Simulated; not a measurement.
# SiC (F-43m): Ag_Si, q = +1, part 2 of 2

Wanted: the geometry of Ag_Si at charge +1 in SiC (F-43m), and the states that it brings. We take a cell of 54 host atoms with 1 Si taken out and 1 Ag put in.

Plane-wave PAW DFT, r2SCAN; relaxation and single points of a defect supercell at fixed charge in a uniform background.

So far: The structure; Relaxing the atoms, r2SCAN.

## 3. Single point

Level of this step: plane-wave PAW DFT, r2SCAN; single point of a charged defect supercell on the structure relaxed with r2SCAN; PAW set soft_1.

This run also reports how far each state near the gap is spread, and the spin density at the nuclei.

The input, qp1_M2.point/input.yaml:

```yaml
crystal:
  checkpoint: "../qp1_M2.relax.run"
  host: checkpoint
total_charge: 1
basis:
  ecutwfc: 500
  xc_grid: 2
hamiltonian:
  xc: r2scan
  pseudopotentials: { kind: paw, paw: { folder: soft_1 } }
kpoints:
  mp_grid: { grid: [2, 2, 2], shift: [0.5, 0.5, 0.5] }
magnetization:
  spin_polarized: true
  initial_magnetization: 2
  spin_locking: { lock_magnetization: hard }
scf:
  occupations: { method: fixed }
  max_iter: 60
output:
  forces: true
  eigenvalues: true
  charged_corrections:
    epsilon: 7.06
    static_epsilon: 10.43
    defect_position: [0.333333, 0.666667, 0.666667]
  eigenstates: { localisation: true }
  populations: true
  efg: {}
checkpoint:
  read: "../qp1_M2.relax.run"
  write: "../qp1_M2.point.run"
  compress: false
  write_wavefunctions: false
  write_every: 100000
```

Command:

```console
$ dft run input.yaml --threads 4 --pin off --max-ram 7536MiB --backend cpu --events-out ev --progress --plain --runs-dir out
```

Numbers of over 12 decimals in the logs are rounded to 6 here.

What it wrote:

```text
[...]
crystal.checkpoint: the structure is that of <dir>, a `relax` run, at its step 6: its result, under r2scan at a charge of 1 e; 54 atoms read, 0 with a starting moment; crystal.structure_sha256 for this input is
Ag: output.efg is read without spin–orbit coupling, which moves field gradients at and beside such atoms by some per cent and up to a factor of two; PAW files take it under magnetization.noncollinear and magnetization.spin_orbit
[...]
Crystal: 54 atoms, lattice volume = 558.142 Å³
Basis set: ecut = 500 eV, 14163 PW (Γ), exchange–correlation on 144×144×144 points (8 copies of the dense FFT grid, shifted against one another)
Bands: 170, of which v1, the nominal top of the filled ones, is band 115 counted from 1 (114 counted from 0)
Symmetry: 1 space group operations
[...]
k-points: 4 of 8 (time reversal used)
[...]
Stability of the state it starts from, as read at its close in the collinear treatment: not read, because the mixer in use, unlike msr1, does not test its closes by its own steps (another_mixer); its run was given moments
Starting moments: Σ|m| = 2 μB on 54 of 54 sites; this step starts from the density that it was given
[...]
SCF iter   1: F=—  HF=-31034.142782 eV  |F-HF|=—  |Δ(HF+E_count)|=         —  Δρ=1.00e-6 (↑1.00e-6 ↓7.54e-7)  dr2=1.33e-8  dr2_τ=8.32e-11  dr2_m=2.42e-10  M=2.000 μB ∫|m|=2.127 μB  β_m=1.20  ethr=1.84e-11  ⟨swp⟩=3.5  Hψ=3209  notcnv=0
[...]
SCF iter   2: F=-31034.142782 eV  HF=-31034.142782 eV  |F-HF|=1.71e-9  |Δ(HF+E_count)|=   2.30e-9  Δρ=7.59e-7 (↑7.59e-7 ↓6.18e-7)  dr2=7.86e-9  dr2_τ=4.56e-11  dr2_m=8.73e-11  M=2.000 μB ∫|m|=2.127 μB  ethr=5.80e-12  ⟨swp⟩=3.0  Hψ=2433  notcnv=0
SCF 1 converged in 2 iterations: F = -31034.142782 eV  dr2 = 7.86e-9
[...]
this state was not tested for a lower state beside it, because the mixer in use, unlike msr1, does not test its closes by its own steps (another_mixer; see scf.mixing.algorithm and scf.lower_state_search)
SCF converged after 2 iterations
Magnetization: 2.0000 μB (116.0000 up, 114.0000 down)
Absolute magnetization: 2.1338 μB (∫|ρ↑−ρ↓|, with the PAW one-centre terms)
[...]
Per-site moments (μB) at R_I (Å): [(-1.2869969816787343e-5, 0.777414), (0.000718152, 0.775889), (5.018461120299878e-5, 0.777438), [... 51 left out ...]
Free energy (F): -31034.142782 eV
[...]
Internal energy: -31034.142782 eV  (E = F + TS)
E sigma→0 (E₀):  -31034.142782 eV
Fermi energy:    10.115540 (↑ 10.322482, ↓ 9.404861) eV
[...]
--- Forces (eV/Å), atoms counted from 1 ---
  atom   1  Si    -0.00183957     0.00108731     0.00110716
  atom   2  C      0.00028528    -0.00110131    -0.00000962
  [... 2 atoms left out ...]
  atom   5  Si    -0.00789780     0.00325560     0.00226967
  [... 7 atoms left out ...]
  atom  13  Si     0.00214432     0.00031662     0.00264634
  [... 3 atoms left out ...]
  atom  17  Si    -0.00307489     0.00048442     0.00212565
  atom  18  C     -0.00046689    -0.00532710     0.00090384
  [... 2 atoms left out ...]
  atom  21  Si     0.00333305     0.00491806    -0.00291877
  [... 1 atom left out ...]
  atom  23  Si    -0.00172791    -0.00224799    -0.00020183
  [... 6 atoms left out ...]
  atom  30  C     -0.00476316     0.00388017    -0.00596090
  [... 3 atoms left out ...]
  atom  34  C     -0.00072084    -0.00432489    -0.00068098
  atom  35  Ag     0.00270028     0.00709438     0.00565507
  atom  36  C     -0.00149869    -0.00587711    -0.00246865
  [... 18 atoms left out ...]
  max |Σ_I F_I| component: 1.02e-2 eV/Å
--- PAW observables at the nuclei: V_zz in 10²¹ V/m², potentials from the cell's mean, atoms counted from 1 ---
  [... 8 lines on atoms farther from the defect left out ...]
  atom   5  Si V_zz =    +1.234552   η = 0.4771   by run symmetry: allowed
            electrostatic potential = -1361.837727 V   contact ρ = 12850.786895 e/Å³   contact ρ_s (e/Å³): all electrons -0.024213, valence -0.019380
  [... 14 lines on atoms farther from the defect left out ...]
  atom  13  Si V_zz =    +1.028624   η = 0.7035   by run symmetry: allowed
[...]
atom  17  Si V_zz =    +0.925478   η = 0.8539   by run symmetry: allowed
[...]
atom  18  C  V_zz =    +4.037380   η = 0.0724   by run symmetry: allowed
[...]
atom  21  Si V_zz =    +1.228442   η = 0.4829   by run symmetry: allowed
[...]
atom  23  Si V_zz =    +0.927960   η = 0.9683   by run symmetry: allowed
[...]
atom  30  C  V_zz =    +4.784431   η = 0.0260   by run symmetry: allowed
[...]
atom  34  C  V_zz =    +4.022062   η = 0.0728   by run symmetry: allowed
[...]
atom  35  Ag V_zz =    -8.880876   η = 0.7103   by run symmetry: allowed
[...]
atom  36  C  V_zz =    +2.515235   η = 0.0572   by run symmetry: allowed
[...]
--- Charged-cell corrections in eV (Makov–Payne, q = +1.000 e, ε = 7.060 of the electrons, 10.430 with the ions) ---
[...]
E_corr1          = +0.357746  (monopole, q²α_M/2εL)
  F Makov-Payne    = n/a  (the rows are of the electrons' constant alone; dft place-levels tells what screens the charge)
[...]
--- Band table (eV; the first three rows and the last of 8) ---
[...]
[... further k-points left out ...]
--- Löwdin populations: 54 sites ---
  site symbol       q [e]    m [muB]
     0     Si      2.9311    -0.0005
     1      C      4.9593     0.0012
  [... 2 atoms left out ...]
     4     Si      2.9505    -0.0056
  [... 7 atoms left out ...]
    12     Si      2.9453    -0.0066
  [... 3 atoms left out ...]
    16     Si      2.9409    -0.0075
    17      C      4.8572     0.3451
  [... 2 atoms left out ...]
    20     Si      2.9504    -0.0057
  [... 1 atom left out ...]
    22     Si      2.9452    -0.0152
  [... 6 atoms left out ...]
    29      C      4.8309     0.2295
  [... 3 atoms left out ...]
    33      C      4.8577     0.3472
    34     Ag     17.9780     0.1712
    35      C      4.9125     0.5442
  [... 18 atoms left out ...]
  spilling = 0.009577 (of n_electrons = 230.000000)
```

It took 45 s on 4 threads of Arm Neoverse V2, shared host; peak memory 2.9 GiB.

From eigenstates.tsv, first k-point; energies on the run's zero. The participation number counts the atoms that a state is spread over, of 54; bands count from 0.

| spin | band | energy (eV) | occupation | participation | largest share on | share |
| --- | --- | --- | --- | --- | --- | --- |
| down | 108 | 8.776 | 1.00 | 36.3 | C20 | 0.04 |
| down | 109 | 8.817 | 1.00 | 34.2 | C10 | 0.06 |
| down | 110 | 8.962 | 1.00 | 36.5 | C36 | 0.06 |
| down | 111 | 8.965 | 1.00 | 36.5 | C36 | 0.06 |
| down | 112 | 9.404 | 1.00 | 33.3 | C10 | 0.05 |
| down | 113 | 9.405 | 1.00 | 33.5 | C10 | 0.05 |
| down | 114 | 10.739 | 0.00 | 7.0 | C36 | 0.31 |
| down | 115 | 10.894 | 0.00 | 8.9 | C30 | 0.23 |
| down | 116 | 11.010 | 0.00 | 7.3 | C34 | 0.23 |
| down | 117 | 12.653 | 0.00 | 48.4 | Si9 | 0.03 |
| down | 118 | 12.688 | 0.00 | 47.9 | Si9 | 0.03 |
| up | 110 | 8.908 | 1.00 | 36.9 | C36 | 0.05 |
| up | 111 | 8.911 | 1.00 | 36.9 | C16 | 0.05 |
| up | 112 | 9.352 | 1.00 | 32.3 | C10 | 0.06 |
| up | 113 | 9.359 | 1.00 | 32.2 | C10 | 0.06 |
| up | 114 | 9.805 | 1.00 | 7.5 | C36 | 0.29 |
| up | 115 | 10.322 | 1.00 | 8.3 | C34 | 0.21 |
| up | 116 | 10.388 | 0.00 | 8.1 | C30 | 0.27 |
| up | 117 | 12.598 | 0.00 | 48.8 | Si9 | 0.03 |
| up | 118 | 12.674 | 0.00 | 48.0 | Si9 | 0.03 |
| up | 119 | 12.675 | 0.00 | 48.0 | Si9 | 0.03 |
| up | 120 | 13.405 | 0.00 | 44.4 | Si29 | 0.04 |

Under r2SCAN at the first k-point of a 2×2×2 shifted mesh, the highest filled state is spin up, spread over 8 of 54 atoms, and the lowest empty one, 0.07 eV above it, is spin up, spread over 8 of 54 atoms.

Valence electrons by atom (Löwdin), nearest atoms first, with the excess over far atoms of the same element, which can also hold differences between inequivalent host sites (the log counts sites from 0):

| atom | distance from the centre (Å) | electrons | excess |
| --- | --- | --- | --- |
| Ag35 | 0.01 | 17.978 | - |
| C18 | 2.11 | 4.857 | -0.092 |
| C34 | 2.11 | 4.858 | -0.091 |
| C30 | 2.12 | 4.831 | -0.118 |
| C36 | 2.13 | 4.912 | -0.037 |
| Si5 | 3.10 | 2.950 | 0.020 |
| Si21 | 3.10 | 2.950 | 0.020 |
| Si23 | 3.10 | 2.945 | 0.014 |

The largest moments in the atoms' spheres: C36 0.29, Ag35 0.19, C34 0.18, C18 0.18, C30 0.12, C32 0.06 μB.

Isotropic hyperfine couplings from the contact spin densities (Fermi contact term with core polarisation, no dipolar part), the largest:

| atom | isotope | distance from the centre (Å) | contact spin density (e/Å³) | A (MHz) |
| --- | --- | --- | --- | --- |
| C36 | 13C | 2.13 | 0.500 | 41.7 |
| Ag35 | 107Ag | 0.01 | -2.17 | 29.2 |
| C34 | 13C | 2.11 | 0.332 | 27.6 |
| C18 | 13C | 2.11 | 0.330 | 27.5 |
| C30 | 13C | 2.12 | 0.252 | 21.0 |
| C32 | 13C | 4.74 | 0.214 | 17.8 |
| C54 | 13C | 4.74 | 0.214 | 17.8 |
| C24 | 13C | 4.75 | 0.199 | 16.6 |
| C50 | 13C | 4.75 | 0.171 | 14.2 |
| C20 | 13C | 4.74 | 0.138 | 11.5 |

From the caveats of place-levels on the r2SCAN run of this state at a 2×2×2 shifted mesh, each cut to its opening words:

- charge +1 (2 μB): it parts from the run at its places by a charge that spreads by about 1.3 Å along one vector (1.3 Å or more is wide), by its potential at epsilon 7.06, taken [...]
- charge +1 (2 μB): its alignment with the host at atomic sites is doubtful: the mean over the far sites moves by -0.0979 eV from their farther parts to their nearer, more than [...]
- charge +1 (2 μB): its moments are held at its close (magnetization.spin_locking), by a field of 0.032 eV a Bohr magneton, and its energy and levels are of the state that this [...]
- charge +1 (2 μB): filled levels lie above empty ones at the fixed electron count
- charge +1 (2 μB): flagged: stability check not made

## 4. Summary of results

```json
{
  "charge": "+1",
  "total moment": "2.00 μB, locked in the input",
  "energy over the lowest state of this charge, uncorrected": "0.26 eV",
  "energy gained in the first finished relaxation of this state as set up": "3.54 eV, from the randomly displaced start",
  "largest displacement from the ideal sites": "0.24 Å",
  "neighbours of Ag35": "C 2.12, C 2.12, C 2.12, C 2.12, Si 3.10, Si 3.10, Si 3.10, Si 3.10, Si 3.10, Si 3.11, Si 3.11, Si 3.11, Si 3.11, Si 3.12 Å",
  "correction by place-levels, image charge and alignment (r2SCAN)": "0.44 eV",
  "move of Ag35 off its site": "0.01 Å",
  "highest filled state at the first k-point": "spin up, spread over 8 of 54 atoms",
  "lowest empty state at the first k-point": "0.07 eV above it, spin up, spread over 8 of 54 atoms",
  "largest moment in an atom's sphere": "0.29 μB on C36",
  "largest contact hyperfine coupling": "42 MHz (13C, C36)"
}
```

At charge +1 the cell relaxes by 3.54 eV from its start (a figure that depends in part on that start) in its first finished relaxation; after the last one (r2SCAN) atoms stand up to 0.24 Å from the ideal sites; at the first k-point the highest filled state is spread over 8 of 54 atoms and the lowest empty one lies 0.07 eV above it. place-levels (r2SCAN) holds charge +1 at 0 μB (lowest) and 2 μB (0.28 eV over the lowest), and puts (+1/0) at 0.58 eV above the valence top, with a gap of 1.71 eV. Another run of this charge, with another spin or start, lies 0.26 eV lower under r2SCAN at a 2×2×2 shifted mesh, so this is not the ground state. The energy fell by 3.544 eV from the randomly displaced start; against the sites as typed, C36 ends farthest off, by 0.24 Å, once the mean shift is taken out. Limits: r2SCAN makes the gap too small and tends to spread out bound carriers; spin–orbit coupling, which can matter with heavy atoms, is left out.

[Logs are printed without paths, hosts, clocks, repeated set-up lines and the standing remarks that a program may print on its own settings, such as how far it seeks lower states.]

[Hosts, paths, dates, database ids (printed as entryN), source tags and the programs' standing remarks are cut or masked in the printed files.]

[A defect's name tells the site on which it was built; relaxed atoms can leave that site.]

[For some hosts the program warned that the k-mesh of the response run may be too coarse for force constants and the static dielectric constant; such warnings are not shown here.]
